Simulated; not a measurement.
## Bands by layer and vacuum level of trilayer H-MoS2

How far below the vacuum do the levels of trilayer H-MoS2 lie, and where along the normal do they sit?

Program: an electronic-structure code. Level of theory: DFT, PBEsol, plane-wave PAW, default files, scalar-relativistic. Results are calculated unless marked as measured.

### Step 1. Starting point

The cell holds 9 atoms: 6 S and 3 Mo. Cell: a = 3.169 Å, b = 3.169 Å, c = 30.454 Å, α = 90.0°, β = 90.0°, γ = 120.0°. It derives from MoS2. How the cell was made: sheets cut from a layered crystal; 3 sheets; fields of 0 to 0.4 V/Å follow. Regions: L1, 1 atom (1 S); L2, 1 atom (1 Mo); L3, 1 atom (1 S); mid, 1 atom (1 Mo); rest, 5 atoms (4 S and 1 Mo). Vacuum lies along c.

### Step 2. Relaxation

Levels and vacuum steps follow bond lengths, so the atoms are relaxed first. A dispersion term is on, which sets the spacing of the sheets.

Contents of input.yaml:

```yaml
crystal:
  lattice:
    - [3.169, 0.0, 0.0]
    - [-1.5845, 2.744434505, 0.0]
    - [0.0, 0.0, 30.454296]
  atoms:
    - { symbol: S, position: [0.666666667, 0.333333333, 0.753729326] }
    - { symbol: Mo, position: [0.333333333, 0.666666667, 0.702335986] }
    - { symbol: S, position: [0.666666667, 0.333333333, 0.650942645] }
    - { symbol: S, position: [0.333333333, 0.666666667, 0.55139334] }
    - { symbol: Mo, position: [0.666666667, 0.333333333, 0.5] }
    - { symbol: S, position: [0.333333333, 0.666666667, 0.44860666] }
    - { symbol: S, position: [0.666666667, 0.333333333, 0.349057355] }
    - { symbol: Mo, position: [0.333333333, 0.666666667, 0.297664014] }
    - { symbol: S, position: [0.666666667, 0.333333333, 0.246270674] }
kpoints:
  mp_grid: { grid: [12, 12, 1] }
scf:
  occupations: { method: fermi_dirac, width: 0.02 }
  n_extra_bands: 9
hamiltonian:
  xc: pbesol
  pseudopotentials: { kind: paw }
  dispersion: d3bj
output:
  forces: true
  write_potential: true
  volumetric_format: []
relax:
  f_tol: 0.03
  max_steps: 45
```

Run with:

```sh
$ dft run input.yaml --threads 4 --pin off --max-ram 11264MiB --backend cpu --events-out ev --progress --plain --runs-dir out
```

Numbers of over 12 decimals in the logs are rounded to 6 here.

Log:

```text
scf.n_extra_bands = 9 over 39 filled bands (N_el = 78.0): the run solves 48 bands
Engine: dft, aarch64-unknown-linux-gnu
Pseudopotentials: kind: paw
Pseudopotential: S, paw, valence charge 6, recommended cutoff 420 eV (normal), S.paw
Pseudopotential: Mo, paw, valence charge 14, recommended cutoff 420 eV (normal), Mo.paw
Functional definition: PBEsol
  exchange = pbesol_x
  correlation = pbesol_c
Crystal: 9 atoms, lattice volume = 264.864 Å³
Basis set: ecut = 420 eV, 5129 PW (Γ), exchange–correlation on 48×48×432 points (8 copies of the dense FFT grid, shifted against one another)
Bands: 48, of which v1, the nominal top of the filled ones, is band 39 counted from 1 (38 counted from 0)
Symmetry: 12 space group operations
Space group: P-6m2 (ITA 187), of the structure as read, at distance tolerance 6.4e-5 Å
k-points: 19 of 144 (time reversal used)
Non-local potential: S, projectors of the file, l = 0: 2, l = 1: 2, l = 2: 2
Non-local potential: Mo, projectors of the file, l = 0: 3, l = 1: 2, l = 2: 2, l = 3: 1
PAW form: soft (Blöchl's): semilocal exchange-correlation on the pseudo side does not see the compensation charge
PAW frozen core: S, regenerated for the run's functional, and the local potential with it (the file was generated under x = pbe(κ = 0.804, μ = 0.219515), c = pbe(β = 0.066725))
PAW frozen core: Mo, regenerated for the run's functional, and the local potential with it (the file was generated under x = pbe(κ = 0.804, μ = 0.219515), c = pbe(β = 0.066725))
PAW one-centre angular grid: S, 110 points (default); XC on 64 Gauss nodes
PAW one-centre angular grid: Mo, 590 points (default); XC on 64 Gauss nodes
Initial density: superposition of atomic densities (neutral atoms: chi_scale 0, normalization atom), corrected by the library's trained network
Initial wavefunctions: pseudopotential atomic-orbital guess
Functional: x = pbesol(κ = 0.804, μ = 0.123457), c = pbesol(β = 0.046)
SCF iter   1: F=—  HF=-20013.348783 eV  |F-HF|=—  |Δ(HF+E_count)|=         —  Δρ=5.49e-3  dr2=1.42e-1  ethr=1.77e-3  ⟨swp⟩=10.1  Hψ=4505  notcnv=0
preconditioner: auto → Resta (q_TF=auto, 2.225 Å⁻¹)  ε∞=5.7  [insulator: Δε(μ)=0.990 eV  Ē_g=7.710 eV  σ=0.020 eV  W_gap=1.00  n_scr=20 (ndim 8)  ℏωp=16.8 eV  f_vac=0.390  D(μ)=0.00/eV (n_scr^D=0)  ε∞_Penn≈5.7  vacuum switching on, ρ_ref=4.3e-3 e/Å³]
SCF iter   2: F=—  HF=-20013.346893 eV  |F-HF|=—  |Δ(HF+E_count)|=   1.89e-3  Δρ=3.03e-3  dr2=2.50e-2  ethr=1.81e-4  ⟨swp⟩=3.2  Hψ=1554  notcnv=0  defer=49
SCF iter   3: F=—  HF=-20013.347526 eV  |F-HF|=—  |Δ(HF+E_count)|=   6.33e-4  Δρ=1.68e-3  dr2=4.54e-3  ethr=3.20e-5  ⟨swp⟩=2.6  Hψ=1341  notcnv=0  defer=49
SCF iter   4: F=—  HF=-20013.349089 eV  |F-HF|=—  |Δ(HF+E_count)|=   1.56e-3  Δρ=6.51e-4  dr2=1.62e-3  ethr=5.82e-6  ⟨swp⟩=2.3  Hψ=1422  notcnv=0  defer=49
SCF iter   5: F=—  HF=-20013.349176 eV  |F-HF|=—  |Δ(HF+E_count)|=   8.78e-5  Δρ=1.61e-4  dr2=7.41e-5  ethr=2.08e-6  ⟨swp⟩=2.2  Hψ=1207  notcnv=0  defer=49
SCF iter   6: F=-20013.349214 eV  HF=-20013.349212 eV  |F-HF|=1.69e-6  |Δ(HF+E_count)|=   3.59e-5  Δρ=3.76e-5  dr2=6.52e-6  ethr=2.88e-8  ⟨swp⟩=12.9  Hψ=9080  notcnv=0
SCF 1 converged in 6 iterations: F = -20013.349214 eV  dr2 = 6.52e-6
  Residual-converged pass: ⟨swp⟩=1.0  Hψ=988  notcnv=0  max |occ|·‖R‖ = 7.0e-9 eV (tolerance 1.0e-8 eV)  dr2=6.52e-6  dr2_onsite=3.04e-8  max |Δocc| = 2.4e-24
  greatest PAW one-centre occupation: 0.999 electrons in one spin orbital (limit 2), on the Mo atom at site 4 (counted from 0), in its partial waves of l = 0
relax step   1: F+E_penalty+E_count = -20013.34921406 eV  Δ(F+E_penalty+E_count) = +0.000e0 eV  max|allowed force component| = 3.844e-1 eV/Å  Δτ_max = 0.0000 Å  (6 SCF iters, dr2 threshold 2.25e-5 eV, accepted)
Initial density: handed on by an earlier stage of this run
Initial wavefunctions: those handed on with the density
iter 1 solved again at ethr=5.02e-4 eV; its pass at ethr=3.10e-3 eV (dr2=3.92e-1 eV) is discarded
SCF iter   1: F=—  HF=-20013.509498 eV  |F-HF|=—  |Δ(HF+E_count)|=         —  Δρ=1.45e-2  dr2=4.00e-1  ethr=5.02e-4  ⟨swp⟩=1.3  Hψ=4267  notcnv=0  defer=21
preconditioner: auto → Resta (q_TF=auto, 2.225 Å⁻¹)  ε∞=5.6  [insulator: Δε(μ)=0.889 eV  Ē_g=7.831 eV  σ=0.020 eV  W_gap=1.00  n_scr=20 (ndim 8)  ℏωp=16.8 eV  f_vac=0.404  D(μ)=0.00/eV (n_scr^D=0)  ε∞_Penn≈5.6  vacuum switching on, ρ_ref=4.4e-3 e/Å³]
SCF iter   2: F=—  HF=-20013.430829 eV  |F-HF|=—  |Δ(HF+E_count)|=   7.87e-2  Δρ=7.40e-3  dr2=9.91e-2  ethr=5.02e-4  ⟨swp⟩=2.2  Hψ=1187  notcnv=0  defer=22
SCF iter   3: F=—  HF=-20013.415018 eV  |F-HF|=—  |Δ(HF+E_count)|=   1.58e-2  Δρ=2.86e-3  dr2=4.18e-2  ethr=1.27e-4  ⟨swp⟩=3.2  Hψ=1806  notcnv=0  defer=45
SCF iter   4: F=—  HF=-20013.411336 eV  |F-HF|=—  |Δ(HF+E_count)|=   3.68e-3  Δρ=5.17e-4  dr2=8.94e-4  ethr=5.35e-5  ⟨swp⟩=2.2  Hψ=1254  notcnv=0  defer=48
SCF iter   5: F=—  HF=-20013.411328 eV  |F-HF|=—  |Δ(HF+E_count)|=   7.33e-6  Δρ=4.25e-4  dr2=1.19e-3  ethr=1.15e-6  ⟨swp⟩=3.7  Hψ=2150  notcnv=0  defer=48
SCF iter   6: F=—  HF=-20013.411171 eV  |F-HF|=—  |Δ(HF+E_count)|=   1.58e-4  Δρ=6.34e-5  dr2=2.57e-5  ethr=1.15e-6  ⟨swp⟩=2.1  Hψ=1209  notcnv=0  defer=47
SCF iter   7: F=—  HF=-20013.411179 eV  |F-HF|=—  |Δ(HF+E_count)|=   8.41e-6  Δρ=3.67e-5  dr2=1.17e-5  ethr=1.18e-8  ⟨swp⟩=12.5  Hψ=8630  notcnv=0
SCF iter   8: F=-20013.411178 eV  HF=-20013.411178 eV  |F-HF|=6.87e-7  |Δ(HF+E_count)|=   6.80e-7  Δρ=1.14e-5  dr2=1.05e-6  ethr=1.18e-8  ⟨swp⟩=12.0  Hψ=7789  notcnv=0
SCF 2 converged in 8 iterations: F = -20013.411178 eV  dr2 = 1.05e-6
  greatest PAW one-centre occupation: 0.999 electrons in one spin orbital (limit 2), on the Mo atom at site 7 (counted from 0), in its partial waves of l = 0
relax step   2: F+E_penalty+E_count = -20013.41117775 eV  Δ(F+E_penalty+E_count) = -6.196e-2 eV  max|allowed force component| = 1.610e-1 eV/Å  Δτ_max = 0.1939 Å  (8 SCF iters, dr2 threshold 9.24e-6 eV, accepted)
iter 1 solved again at ethr=6.29e-4 eV; its pass at ethr=3.10e-3 eV (dr2=4.91e-1 eV) is discarded
SCF iter   1: F=—  HF=-20013.553085 eV  |F-HF|=—  |Δ(HF+E_count)|=         —  Δρ=1.61e-2  dr2=4.95e-1  ethr=6.29e-4  ⟨swp⟩=1.1  Hψ=4298  notcnv=0  defer=14
preconditioner: auto → Resta (q_TF=auto, 2.225 Å⁻¹)  ε∞=5.6  [insulator: Δε(μ)=0.726 eV  Ē_g=7.845 eV  σ=0.020 eV  W_gap=1.00  n_scr=20 (ndim 8)  ℏωp=16.8 eV  f_vac=0.416  D(μ)=0.00/eV (n_scr^D=0)  ε∞_Penn≈5.6  vacuum switching on, ρ_ref=4.5e-3 e/Å³]
SCF iter   2: F=—  HF=-20013.455818 eV  |F-HF|=—  |Δ(HF+E_count)|=   9.73e-2  Δρ=8.19e-3  dr2=1.26e-1  ethr=6.29e-4  ⟨swp⟩=2.3  Hψ=1223  notcnv=0  defer=14
SCF iter   3: F=—  HF=-20013.436207 eV  |F-HF|=—  |Δ(HF+E_count)|=   1.96e-2  Δρ=3.46e-3  dr2=4.44e-2  ethr=1.61e-4  ⟨swp⟩=3.1  Hψ=1762  notcnv=0  defer=44
SCF iter   4: F=—  HF=-20013.431922 eV  |F-HF|=—  |Δ(HF+E_count)|=   4.28e-3  Δρ=5.99e-4  dr2=1.25e-3  ethr=5.70e-5  ⟨swp⟩=2.1  Hψ=1283  notcnv=0  defer=48
SCF iter   5: F=—  HF=-20013.432001 eV  |F-HF|=—  |Δ(HF+E_count)|=   7.87e-5  Δρ=4.82e-4  dr2=1.65e-3  ethr=1.60e-6  ⟨swp⟩=3.5  Hψ=2088  notcnv=0  defer=48
SCF iter   6: F=—  HF=-20013.431793 eV  |F-HF|=—  |Δ(HF+E_count)|=   2.08e-4  Δρ=7.03e-5  dr2=2.67e-5  ethr=1.60e-6  ⟨swp⟩=2.0  Hψ=1186  notcnv=0  defer=48
SCF iter   7: F=—  HF=-20013.431805 eV  |F-HF|=—  |Δ(HF+E_count)|=   1.19e-5  Δρ=5.04e-5  dr2=1.43e-5  ethr=3.43e-8  ⟨swp⟩=2.1  Hψ=1571  notcnv=0  defer=48
SCF iter   8: F=—  HF=-20013.431804 eV  |F-HF|=—  |Δ(HF+E_count)|=   9.68e-7  Δρ=2.68e-5  dr2=5.73e-6  ethr=1.83e-8  ⟨swp⟩=2.1  Hψ=1275  notcnv=0  defer=48
SCF iter   9: F=-20013.431803 eV  HF=-20013.431804 eV  |F-HF|=3.65e-7  |Δ(HF+E_count)|=   4.12e-7  Δρ=9.33e-6  dr2=6.04e-7  ethr=2.08e-9  ⟨swp⟩=10.5  Hψ=8094  notcnv=0
SCF 3 converged in 9 iterations: F = -20013.431803 eV  dr2 = 6.04e-7
relax step   3: F+E_penalty+E_count = -20013.43180349 eV  Δ(F+E_penalty+E_count) = -2.063e-2 eV  max|allowed force component| = 1.039e-1 eV/Å  Δτ_max = 0.1949 Å  (9 SCF iters, dr2 threshold 1.62e-6 eV, accepted)
[...]
relax step   4: F+E_penalty+E_count = -20013.43303517 eV  Δ(F+E_penalty+E_count) = -1.232e-3 eV  max|allowed force component| = 5.813e-3 eV/Å  Δτ_max = 0.0176 Å  (6 SCF iters, dr2 threshold 1.89e-6 eV, accepted)
iter 1 solved again at ethr=1.64e-10 eV; its pass at ethr=3.10e-3 eV (dr2=1.28e-7 eV) is discarded
SCF iter   1: F=—  HF=-20013.433029 eV  |F-HF|=—  |Δ(HF+E_count)|=         —  Δρ=4.97e-6  dr2=1.28e-7  ethr=1.64e-10  ⟨swp⟩=1.0  Hψ=2280  notcnv=0  defer=47
preconditioner: auto → Resta (q_TF=auto, 2.225 Å⁻¹)  ε∞=5.6  [insulator: Δε(μ)=0.736 eV  Ē_g=7.834 eV  σ=0.020 eV  W_gap=1.00  n_scr=20 (ndim 8)  ℏωp=16.8 eV  f_vac=0.413  D(μ)=0.00/eV (n_scr^D=0)  ε∞_Penn≈5.6  vacuum switching on, ρ_ref=4.5e-3 e/Å³]
SCF iter   2: F=-20013.433035 eV  HF=-20013.433035 eV  |F-HF|=3.82e-9  |Δ(HF+E_count)|=   6.23e-6  Δρ=3.19e-6  dr2=6.54e-8  ethr=1.28e-10  ⟨swp⟩=8.9  Hψ=6693  notcnv=0
SCF 5 converged in 2 iterations: F = -20013.433035 eV  dr2 = 6.54e-8
relax step   5: F+E_penalty+E_count = -20013.43303519 eV  Δ(F+E_penalty+E_count) = -1.796e-8 eV  max|allowed force component| = 5.807e-3 eV/Å  Δτ_max = 0.0000 Å  (2 SCF iters, accepted)
NSCF: frozen V_eff on 19 k-points
the band table was solved once a step of the walk had ended and its energy, with any forces and stress, was formed, with the checks that follow a solve (4539 applications of the Hamiltonian). They found nothing against the state; the energy, forces and stress were not computed again (output.eigenvalues in the input reference)
SCF converged after 2 iterations
Free energy (F): -20013.433035 eV
Harris-Foulkes:  -20013.433035 eV  (|F-HF|=3.82e-9)
Internal energy: -20013.433035 eV  (E = F + TS)
E sigma→0 (E₀):  -20013.433035 eV
Fermi energy:    5.040634 eV
--- Per-component energies (eV) ---
  E_band       = -970.879274
  E_kinetic    = 1969.398328
  E_local      = -68556.207429  (includes V_loc(G=0)·N_el)
  E_nonlocal   = 604.383299
  E_hartree    = 33344.940429
  E_xc         = -1127.310636
  E_vxc        = -1214.100651  (∫ρ·V_xc dr)
  E_paw        = -12935.713707  (= ΣΔE_a)
  E_vpaw       = -464.176617  (= ΣTr[D̂ρ^β])
  E_aug_tail   = 0.000106  (compensation charges beyond the density's cutoff)
  E_ewald      = 26689.120442
  E_disp       = -3.043463  (pairwise vdW)
  E_core_change = 0.999594  (= ΣΔE_core)
  E_smearing   = -0.000000  (= −TS)
  E_closure    = 0.000000  (closes the sum)
  Σ components = -20013.433035   (vs F -20013.433035, Δ=0.00e0)
--- Forces (eV/Å), atoms counted from 1 ---
  atom   1  S      0.00000000    -0.00000000     0.00263462
  atom   2  Mo     0.00000000    -0.00000000     0.00307834
  atom   3  S      0.00000000    -0.00000000     0.00015307
  atom   4  S      0.00000000     0.00000000     0.00580727
  atom   5  Mo    -0.00000000     0.00000000     0.00000000
  atom   6  S      0.00000000     0.00000000    -0.00580727
  atom   7  S      0.00000000    -0.00000000    -0.00015307
  atom   8  Mo     0.00000000    -0.00000000    -0.00307834
  atom   9  S      0.00000000    -0.00000000    -0.00263462
  max |Σ_I F_I| component: 1.02e-16 eV/Å
--- Band table (eV; the first three rows and the last of 19) ---
  k-point 0: bands = [... 35 lower, 3.0133, 3.5780, 4.3907, 4.6937, 6.5481, 6.5481, 6.5749, 6.5749, ... 5 higher]
  k-point 1: bands = [... 35 lower, 3.1710, 3.5670, 4.2339, 4.4206, 6.4542, 6.4739, 6.4909, 6.5985, ... 5 higher]
  k-point 2: bands = [... 35 lower, 3.1675, 3.4360, 3.7163, 3.7281, 6.1001, 6.2252, 6.3191, 6.3570, ... 5 higher]
  k-point 18: bands = [... 35 lower, 1.8922, 3.6394, 3.7422, 3.8348, 5.4412, 5.4573, 5.4580, 6.3043, ... 5 higher]
--- Relaxed structure (5 steps of the walk, 5 accepted, 0 SCFs on fresh bases) ---
  F+E_penalty+E_count = -20013.43303519 eV   max|allowed force component| = 5.807e-3 eV/Å
  atoms:
    - { symbol: S, position: [0.666667, 0.333333, 0.741803] }
    - { symbol: Mo, position: [0.333333, 0.666667, 0.691085] }
    - { symbol: S, position: [0.666667, 0.333333, 0.640387] }
    - { symbol: S, position: [0.333333, 0.666667, 0.550638] }
    - { symbol: Mo, position: [0.666667, 0.333333, 0.500000] }
    - { symbol: S, position: [0.333333, 0.666667, 0.449362] }
    - { symbol: S, position: [0.666667, 0.333333, 0.359613] }
    - { symbol: Mo, position: [0.333333, 0.666667, 0.308915] }
    - { symbol: S, position: [0.666667, 0.333333, 0.258197] }
```

Run time: 23 s. Hardware: 4 threads of Arm Neoverse V2, shared host; peak memory 0.7 GiB.

Step by step:

| step | energy less that of the first step (eV) | largest force component (eV/Å) |
| --- | --- | --- |
| 1 | 0.0000 | 0.3844 |
| 2 | -0.0620 | 0.1610 |
| 3 | -0.0826 | 0.1039 |
| 4 | -0.0838 | 0.0058 |
| 5 | -0.0838 | 0.0058 |

The run keeps the 12 symmetry operations that it works with, so distortions that break them were not tested.

The atoms that moved most (Å):

```csv
atom,dx,dy,dz,length
S9,0.000,0.000,0.363,0.363
S1,0.000,0.000,-0.363,0.363
Mo8,0.000,0.000,0.343,0.343
Mo2,0.000,0.000,-0.343,0.343
S7,0.000,0.000,0.321,0.321
S3,0.000,0.000,-0.321,0.321
S6,0.000,0.000,0.023,0.023
S4,0.000,0.000,-0.023,0.023
```

The relaxed structure:

```cif
data_structure
_symmetry_space_group_name_H-M 'P 1'
_symmetry_Int_Tables_number 1
_cell_length_a 3.1690
_cell_length_b 3.1690
_cell_length_c 30.4543
_cell_angle_alpha 90.000
_cell_angle_beta 90.000
_cell_angle_gamma 120.000
_cell_volume 264.86
loop_
_atom_site_label
_atom_site_type_symbol
_atom_site_fract_x
_atom_site_fract_y
_atom_site_fract_z
_atom_site_occupancy
S1 S 0.66667 0.33333 0.74180 1
Mo2 Mo 0.33333 0.66667 0.69109 1
S3 S 0.66667 0.33333 0.64039 1
S4 S 0.33333 0.66667 0.55064 1
Mo5 Mo 0.66667 0.33333 0.50000 1
S6 S 0.33333 0.66667 0.44936 1
S7 S 0.66667 0.33333 0.35961 1
Mo8 Mo 0.33333 0.66667 0.30891 1
S9 S 0.66667 0.33333 0.25820 1
```

This step gave:

```yaml
free_energy: -20013.4330 eV
fermi_energy: 5.041 eV
symmetry_operations: 12
gap_on_the_k_mesh: 0.7358 eV
ionisation_potential_upper_face: 5.102 eV
upper_vacuum_level_less_the_lowest_empty_level_kohn_sham_affinity: 4.367 eV
ionisation_potential_lower_face: 5.102 eV
```

The relaxation ends 9.3 meV an atom lower, with a largest force component of 0.0058 eV/Å.

### Step 3. Layer-resolved bands, DOS and potential

This is the main run. States are solved along the surface zone's path and weighed by where they lie along the normal, since photoemission sees the top layers.

Contents of input.yaml:

```yaml
crystal:
  lattice:
    - [3.1690000002, 0.0, 0.0]
    - [-1.5845000001, 2.7444345048, 0.0]
    - [0.0, 0.0, 30.454296]
  atoms:
    - { symbol: S, position: [0.6666666667, 0.3333333333, 0.7418029045] }
    - { symbol: Mo, position: [0.3333333333, 0.6666666667, 0.6910852895] }
    - { symbol: S, position: [0.6666666667, 0.3333333333, 0.6403868063] }
    - { symbol: S, position: [0.3333333333, 0.6666666667, 0.5506379986] }
    - { symbol: Mo, position: [0.6666666667, 0.3333333333, 0.5] }
    - { symbol: S, position: [0.3333333333, 0.6666666667, 0.4493620014] }
    - { symbol: S, position: [0.6666666667, 0.3333333333, 0.3596131937] }
    - { symbol: Mo, position: [0.3333333333, 0.6666666667, 0.3089147105] }
    - { symbol: S, position: [0.6666666667, 0.3333333333, 0.2581970955] }
kpoints:
  mp_grid: { grid: [12, 12, 1] }
scf:
  occupations: { method: fermi_dirac, width: 0.02 }
  n_extra_bands: 10
hamiltonian:
  xc: pbesol
  pseudopotentials: { kind: paw }
output:
  forces: true
  write_potential: true
  volumetric_format: []
  dos:
    projected: true
    de: 0.05
    e_range: [-30, 12]
    method: { smearing: { sigma: 0.12, scheme: gaussian } }
  eigenstates:
    kpoints:
      - [0.33333333, 0.33333333, 0.0]
      - [0.31666667, 0.31666667, 0.0]
      - [0.3, 0.3, 0.0]
      - [0.28333333, 0.28333333, 0.0]
      - [0.26666667, 0.26666667, 0.0]
      - [0.25, 0.25, 0.0]
      # [... 40 more points ...]
      - [0.36666667, 0.26666667, 0.0]
      - [0.35, 0.3, 0.0]
    e_range: [-8.0, 6.0]
    unfold:
      supercell_matrix: [[1, 0, 0], [0, 1, 0], [0, 0, 1]]
      layers:
        axis: 3
        edges: [0.126852, 0.334264, 0.423932, 0.576068, 0.665735, 0.873147]
```

Log:

```text
[...]
Crystal: 9 atoms, lattice volume = 264.864 Å³
Basis set: ecut = 420 eV, 5129 PW (Γ), exchange–correlation on 48×48×432 points (8 copies of the dense FFT grid, shifted against one another)
Bands: 49, of which v1, the nominal top of the filled ones, is band 39 counted from 1 (38 counted from 0)
Symmetry: 12 space group operations
[...]
k-points: 19 of 144 (time reversal used)
[...]
SCF iter   1: F=—  HF=-20010.390498 eV  |F-HF|=—  |Δ(HF+E_count)|=         —  Δρ=5.41e-3  dr2=1.50e-1  ethr=1.77e-3  ⟨swp⟩=10.1  Hψ=4779  notcnv=0
[...]
SCF iter  10: F=-20010.389573 eV  HF=-20010.389573 eV  |F-HF|=3.84e-9  |Δ(HF+E_count)|=   1.42e-9  Δρ=8.94e-7  dr2=8.76e-9  ethr=1.28e-10  ⟨swp⟩=16.9  Hψ=7613  notcnv=0
SCF 1 converged in 10 iterations: F = -20010.389573 eV  dr2 = 8.76e-9
[...]
NSCF: frozen V_eff on 48 k-points
SCF converged after 10 iterations
Free energy (F): -20010.389573 eV
[...]
Internal energy: -20010.389573 eV  (E = F + TS)
E sigma→0 (E₀):  -20010.389573 eV
Fermi energy:    5.040856 eV
[...]
--- Forces (eV/Å), atoms counted from 1 ---
  atom   1  S      0.00000000     0.00000000     0.07731419
  atom   2  Mo     0.00000000     0.00000000     0.10085503
  atom   3  S      0.00000000     0.00000000     0.03892980
  atom   4  S      0.00000000    -0.00000000    -0.00654859
  atom   5  Mo     0.00000000    -0.00000000     0.00000000
  atom   6  S      0.00000000    -0.00000000     0.00654859
  atom   7  S      0.00000000     0.00000000    -0.03892980
  atom   8  Mo     0.00000000     0.00000000    -0.10085503
  atom   9  S      0.00000000     0.00000000    -0.07731419
  max |Σ_I F_I| component: 1.02e-16 eV/Å
--- Band table (eV; the first three rows and the last of 19) ---
  k-point 0: bands = [... 35 lower, 3.0135, 3.5782, 4.3909, 4.6939, 6.5484, 6.5484, 6.5751, 6.5751, ... 6 higher]
  k-point 1: bands = [... 35 lower, 3.1712, 3.5672, 4.2341, 4.4209, 6.4544, 6.4741, 6.4912, 6.5987, ... 6 higher]
  k-point 2: bands = [... 35 lower, 3.1676, 3.4362, 3.7165, 3.7284, 6.1004, 6.2254, 6.3193, 6.3572, ... 6 higher]
  k-point 18: bands = [... 35 lower, 1.8924, 3.6397, 3.7424, 3.8351, 5.4415, 5.4575, 5.4581, 6.3045, ... 6 higher]
```

It took 20 s on 4 threads; peak memory 0.86 GiB.

Numbers from this step:

* free energy: -20010.3896 eV
* zero of energy: valence-band maximum
* share of occupied states in no projected shell: 0.0112 of the occupied states in the window
* upper vacuum level less the lowest empty level (Kohn–Sham affinity): 4.366 eV

[end of part 1 of 4]

[Logs are printed without paths, hosts, clocks, repeated set-up lines and the standing remarks that a program may print on its own settings, such as how far it seeks lower states.]

[Hosts, paths, dates, database ids (printed as entryN), source tags and the programs' standing remarks are cut or masked in the printed files.]

[Maps of the electrostatic potential energy from the program leave out the sawtooth potential of an applied field or a dipole correction, so their vacuum need not be flat; work functions include it.]
